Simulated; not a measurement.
# AlAs (F-43m): V_Al-H4, q = +1, part 2 of 2

How does the lattice of AlAs (F-43m) respond to V_Al-H4 at charge +1, and which states lie at the filling edge? The model is a cell of 64 host atoms with 1 Al taken out and 4 H put in.

Plane-wave PAW DFT, LDA; relaxation and single points of a defect supercell at fixed charge in a uniform background.

So far. Step 2 (Relaxing the atoms, LDA): Neighbours of the added atoms: H64: As8 1.51, H67 1.92, H65 1.92 Å; H65: As31 1.51, H66 1.92, H67 1.92 Å; H66: As46 1.51, H65 1.92, H67 1.92 Å; H67: As53 1.51, H64 1.92, H65 1.92 Å.

## 3. Single point on the relaxed structure

Level of this step: plane-wave PAW DFT, LDA; single point of a charged defect supercell on the structure relaxed with LDA.

The relaxed structure is kept and the sampling changed to a 2×2×2 shifted mesh. This run also reports how far each state near the gap is spread.

The sampling is now a 2×2×2 shifted mesh.

qp1.point/input.yaml

```yaml
crystal:
  checkpoint: "../qp1.relax_smeared.run"
  host: checkpoint
total_charge: 1
basis:
  ecutwfc: 420
  xc_grid: 2
hamiltonian:
  xc: lda
kpoints:
  mp_grid: { grid: [2, 2, 2], shift: [0.5, 0.5, 0.5] }
scf:
  occupations: { method: fermi_dirac, width: 0.01 }
  max_iter: 80
output:
  forces: true
  eigenvalues: true
  charged_corrections:
    epsilon: 9.51
    static_epsilon: 11.54
    defect_position: [0.5, 0.5, 0.5]
  eigenstates: { localisation: true }
  populations: true
  band_densities: [{ bands: [v1, v1] }, { bands: [c1, c1] }]
  write_density: true
  write_potential: true
  volumetric_format: npy
checkpoint:
  write: "../qp1.point.run"
  compress: false
  write_wavefunctions: false
  write_every: 100000
```

On the command line:

```bash
$ dft run input.yaml --threads 4 --pin off --max-ram 14131MiB --backend cpu --events-out ev --progress --plain --runs-dir out
```

Numbers of over 12 decimals in the logs are rounded to 6 here.

Log:

```text
[...]
crystal.checkpoint: the structure is that of <dir>, a `relax` run, at its step 5: its result, under lda at a charge of 1 e; 67 atoms read, 0 with a starting moment; no density is read with it (checkpoint.read); crystal.structure_sha256 for this input is
[...]
Crystal: 67 atoms, lattice volume = 1426.890 Å³
Basis set: ecut = 420 eV, 27825 PW (Γ), exchange–correlation on 160×160×160 points (8 copies of the dense FFT grid, shifted against one another)
Bands: 355, of which v1, the nominal top of the filled ones, is band 288 counted from 1 (287 counted from 0)
Symmetry: 1 space group operations
[...]
k-points: 4 of 8 (time reversal used)
[...]
SCF iter   1: F=—  HF=-168754.189848 eV  |F-HF|=—  |Δ(HF+E_count)|=         —  Δρ=5.63e-3  dr2=4.06e-1  ethr=1.77e-3  ⟨swp⟩=6.0  Hψ=5484  notcnv=0  defer=53
[...]
SCF iter   8: F=-168754.028800 eV  HF=-168754.028801 eV  |F-HF|=4.14e-8  |Δ(HF+E_count)|=   1.48e-7  Δρ=1.46e-6  dr2=2.89e-8  ethr=1.74e-11  ⟨swp⟩=16.0  Hψ=13300  notcnv=0
SCF 1 converged in 8 iterations: F = -168754.028800 eV  dr2 = 2.89e-8
[...]
SCF converged after 8 iterations
Free energy (F): -168754.028800 eV
[...]
Internal energy: -168754.028800 eV  (E = F + TS)
E sigma→0 (E₀):  -168754.028800 eV
Fermi energy:    7.010744 eV
[...]
--- Forces (eV/Å), atoms counted from 1 ---
  atom   1  Al     0.00203318    -0.00206693     0.00040244
  atom   2  Al    -0.00077291     0.00205612     0.00267110
  [... 5 atoms left out ...]
  atom   8  As    -0.00743612    -0.00939594     0.00869531
  [... 22 atoms left out ...]
  atom  31  As    -0.01154283     0.01044431    -0.00709770
  [... 14 atoms left out ...]
  atom  46  As     0.01128162     0.00804316     0.00603767
  [... 6 atoms left out ...]
  atom  53  As     0.00796212    -0.00950353    -0.01125227
  [... 4 atoms left out ...]
  atom  58  Al    -0.00583285    -0.00980470     0.01130776
  atom  59  Al    -0.00776871    -0.00835054     0.00944824
  [... 4 atoms left out ...]
  atom  64  H      0.09540680     0.09683369    -0.09566073
  atom  65  H      0.09558619    -0.09531836     0.09613584
  atom  66  H     -0.09495655    -0.09675194    -0.09436811
  atom  67  H     -0.09712352     0.09685307     0.09652420
  max |Σ_I F_I| component: 1.14e-6 eV/Å
--- Charged-cell corrections in eV (Makov–Payne, q = +1.000 e, ε = 9.510 of the electrons, 11.540 with the ions) ---
[...]
E_corr1          = +0.190802  (monopole, q²α_M/2εL)
  F Makov-Payne    = n/a  (the rows are of the electrons' constant alone; dft place-levels tells what screens the charge)
[...]
--- Band table (eV) ---
[...]
[... further k-points left out ...]
--- Löwdin populations: 67 sites ---
  site symbol       q [e]
     0     Al      2.5843
     1     Al      2.5848
  [... 5 atoms left out ...]
     7     As     15.1659
  [... 22 atoms left out ...]
    30     As     15.1658
  [... 14 atoms left out ...]
    45     As     15.1659
  [... 6 atoms left out ...]
    52     As     15.1659
  [... 4 atoms left out ...]
    57     Al      2.5878
    58     Al      2.5878
  [... 4 atoms left out ...]
    63      H      0.9756
    64      H      0.9757
    65      H      0.9757
    66      H      0.9757
  spilling = 0.002819 (of n_electrons = 576.000000)
--- Band densities, each state counted as filled ---
  window                                       electrons  max residual (eV)  cut levels
  bands: [v1, v1]                               2.000000             2.7e-9           4
  bands: [c1, c1]                               2.000000             1.3e-4           0
```

It took 2.6 min on 4 threads of Arm Neoverse V2, shared host; peak memory 8 GiB.

Under LDA at a 2×2×2 shifted mesh the largest force component on this structure is 0.10 eV/Å.

States next to the filling edge at the first k-point, on the run's own zero (eigenstates.tsv). The participation number counts the atoms that a state is spread over, of 67; bands count from 0.

```
spin  band  energy (eV)  occupation  participation  largest share on  share
both   282        5.436        2.00           52.7              As16   0.03
both   283        5.685        2.00           43.4              As39   0.05
both   284        5.686        2.00           43.4              As13   0.05
both   285        5.720        2.00           45.1              As29   0.04
both   286        6.014        2.00           50.8               As6   0.03
both   287        6.014        2.00           50.8               As5   0.03
both   288        8.001        0.00           62.6              Al33   0.02
both   289        8.062        0.00           60.0               Al2   0.02
both   290        8.062        0.00           60.0               Al3   0.02
both   291        8.378        0.00           59.4               As8   0.04
both   292        8.584        0.00           56.7              Al57   0.03
```

Under LDA at the first k-point of a 2×2×2 shifted mesh, the highest filled state is spread over 51 of 67 atoms, and the lowest empty one, 1.99 eV above it, is spread over 63 of 67 atoms.

Löwdin populations of the atoms near the centre, and their excess over far atoms of the same element, which can also hold differences between inequivalent host sites (the log counts sites from 0):

```
atom  distance from the centre (Å)  electrons  excess
 H67                          1.18      0.976       -
 H65                          1.18      0.976       -
 H66                          1.18      0.976       -
 H64                          1.18      0.976       -
As53                          2.69     15.166  -0.180
As31                          2.69     15.166  -0.180
As46                          2.69     15.166  -0.180
 As8                          2.70     15.166  -0.180
```

Smooth density of the highest filled band in the ac plane at fractional y = 0.500, through the centre, with atoms of Al within 0.45 Å of it.

Ten even steps from '_' (0.01 × 1e-3 Å⁻³) to '@' (1.82 × 1e-3 Å⁻³), each cell a mean:
```
..--**++::..__________..--++++::..--**++::..__________..--++++::
--##@@@@**==..____..::++##@@%%++==##@@%%**==::____..::++##@@%%++
::++%%@@@@**--....::++##@@%%**----==##@@%%##==....::++##@@@@**--
__::==**%%%%**----++##%%##++--..__::==**%%%%##==--==##%%##++--..
____..--==**++--::++##**==::..______..--++####--::==**++==::..__
______..::--::____..----..____________..::----____..----..______
______..--++==....::----..____________..::----....--++==::..____
__..::==**%%##==--==++==--..________..::--====----**%%%%**--::__
..--++%%%%%%++--..::====--::..______..::--==--::::==##%%%%##==::
--**%%@@##++--..__..::::::....______..::::::..____::==**%%@@##==
::**%%##==::..__________......______......__________..--**%%%%==
__::====..____________________________________________..::==--..
..--**++::..__________________________________________..--++++::
==##@@%%**--::______..........____..........______..::==##@@%%++
::==##@@%%**==::....::--::....______..::::--::....::++##@@%%**--
__::==**%%%%##==::--====--..________..::======::--++##%%##++--..
____..--++####--::--==--::..__________..--====--::++##**==::..__
______..::==::____..--::..______________..--::..__..----..______
______..::==--..__--++==::..__________..--====..__::==--::..____
__..::==**##**----**%%##**--..____..::==**%%##==--++####++--::__
..--**%%%%##++::::==##%%%%##==::..::++##%%%%**--::--**%%%%##==::
--**@@@@%%++::..__::==##%%@@##++==**%%@@%%++--..__..==##@@@@%%==
::**%%##==::..______..--**%%%%==--**%%##==::..______..--**%%%%==
__::==--..____________..::==--..__..==--..____________..::==--..
```
Columns run along a (11.3 Å), rows up along c (11.3 Å). Atoms in or near the plane, at fractional coordinates: Al at (0.00, 0.00), Al at (0.25, 0.25), Al at (0.00, 0.50), Al at (0.25, 0.75), Al at (0.50, 0.00), Al at (0.75, 0.25), Al at (0.75, 0.75).

Smooth density of the lowest empty band in the ac plane at fractional y = 0.500, through the centre, with atoms of Al within 0.45 Å of it.

Ten even steps from '_' (0.19 × 1e-3 Å⁻³) to '@' (9.72 × 1e-3 Å⁻³), each cell a mean:
```
....::..__________________..::......::..________________..::::..
::::::....______________....::::::::::....______________..::::::
..............______........................________............
______....................____________....................______
________......____......________________......____........______
________....________......______________......______....________
________......____..::::..____________....::::..____....________
________........::----::..____________..::::--::..........______
______............::::....______________..::::..............____
..........________....____..::::--::..____....__________........
..::::..__________________::++####**==..________________..::::..
__..::..________________..--##@@@@%%++::________________..::..__
__..::..________________..--##@@@@%%++::________________..::::..
..::::..__________________::==++++++--..________________....::::
............____........____........____..........____..........
______..........::::::::..____________....::::::..........______
________..........::--::..____________..::----::..........______
________....______..::::..______________..::::______....________
________......______....________________......______....________
________..................______________..................______
____........................__________......................____
::::........__________....................____________......::::
..::::..________________....::....::::..________________..::::::
__..::..__________________....____......________________..::::..
```
Columns run along a (11.3 Å), rows up along c (11.3 Å). Atoms in or near the plane, at fractional coordinates: Al at (0.00, 0.00), Al at (0.25, 0.25), Al at (0.00, 0.50), Al at (0.25, 0.75), Al at (0.50, 0.00), Al at (0.75, 0.25), Al at (0.75, 0.75).

Valence density in the ac plane at fractional y = 0.500, through the centre, with atoms of Al within 0.45 Å of it. It is the smooth field of the valence electrons, not physical close to the nuclei.

Ten even steps from '_' (0.02 e/Å³) to '@' (0.22 e/Å³), each cell a mean:
```
--++%%##==::..______..--++%%##==--++%%##==::..______..--++%%##==
##%%@@%%**==::......--==**%%@@####%%@@%%**==::......--==**%%@@%%
++**######**++==--==++**####****++**######**++======++**####****
::--==**##%%%%####%%%%##**++--::::--==++##%%%%####%%%%%%**++--::
__..::==**@@%%**++##@@##++--..____..::==**%%@@**++##@@%%++--....
____..--++%%++::::==##**--..________..::++##**--::--####==::____
____..--++%%##==--**%%**--..________..::==####==--++%%##==::..__
....--==**%%@@%%##%%##**==::..______..::==**%%####%%@@%%**==::..
--==++**####**++++++++====--::....::----====++++++**######**++==
####%%##**++--::::::::--==**++==--++**++--::::::::--==**##%%%%##
++##@@##++--..______..::--**##++==**##++::..______..::==**%%@@**
::==####==::__________..::==++==--====--..__________..::++##**::
--++%%##==::..________..::++++====++**==::__________..--++%%##--
##%%@@%%++--::........::==**##++==**##++--::........::==**%%@@%%
++**######**==----------======--::--======--------==++**####****
::--==**##%%%%##******++==::....__..::--==++******##%%##**++--::
__..::==**%%%%****%%%%**--..________..::==##%%##**##@@##++--....
____..--++%%++::::==##**--..________..::==####--::--####==::____
____..--**%%**--::++%%**==::..______..--++####--::==%%##==::..__
....--==##@@@@####%%@@##++--::......--==**%%@@####%%@@%%**==::..
--==++**######******######**==----==++**######******##%%##**++--
####%%##**++--::::--==**##%%%%######%%##**++--::::--==**##%%%%##
++##@@##++--....__..::==**%%@@**++##@@##++--....__..::==**%%@@**
::==####==::________..--++%%**--::==##**==::________..::++##**--
```
Columns run along a (11.3 Å), rows up along c (11.3 Å). Atoms in or near the plane, at fractional coordinates: Al at (0.00, 0.00), Al at (0.25, 0.25), Al at (0.00, 0.50), Al at (0.25, 0.75), Al at (0.50, 0.00), Al at (0.75, 0.25), Al at (0.75, 0.75).

From the caveats of place-levels on the LDA run of this state at a 2×2×2 shifted mesh, each cut to its opening words:

- charge +1: how wide its charge is, is not read beside other atoms or cores, and a band state would take no correction

## 4. Results

| Property | Result |
| --- | --- |
| charge | +1 |
| total moment | none, the run has no spin polarisation |
| energy gained in the first finished relaxation of this state as set up | 1.62 eV, from the start as set up |
| largest displacement from the places given at the start | 0.26 Å |
| atoms nearest to the centre | H 1.18, H 1.18, H 1.18, H 1.18, As 2.69, As 2.69, As 2.69, As 2.70 Å |
| highest filled state at the first k-point | spread over 51 of 67 atoms |
| lowest empty state at the first k-point | 1.99 eV above it, spread over 63 of 67 atoms |

In words: At charge +1 the cell relaxes by 1.62 eV from its start (a figure that depends in part on that start) in its first finished relaxation; after the last one (LDA) atoms stand up to 0.26 Å from the places given at the start; at the first k-point the highest filled state is spread over 51 of 67 atoms and the lowest empty one lies 1.99 eV above it. place-levels (LDA) holds charge +1 at 0 μB, and puts (+1/0) at 1.37 eV (with band filling) above the valence top, with a gap of 1.32 eV. The energy fell by 1.621 eV from the randomly displaced start; against the sites as typed, H65 ends farthest off, by 0.26 Å, once the mean shift is taken out. Against a neutral run at the same places, place-levels reads the difference in charge as wide (4.91 Å where it is widest against the cell, wide from 1.95 Å); the carrier so read can be that of either run. What this leaves open: LDA makes the gap too small and tends to spread out bound carriers.

[Logs are printed without paths, hosts, clocks, repeated set-up lines and the standing remarks that a program may print on its own settings, such as how far it seeks lower states.]

[Hosts, paths, dates, database ids (printed as entryN), source tags and the programs' standing remarks are cut or masked in the printed files.]

[A defect's name tells the site on which it was built; relaxed atoms can leave that site.]

[For some hosts the program warned that the k-mesh of the response run may be too coarse for force constants and the static dielectric constant; such warnings are not shown here.]
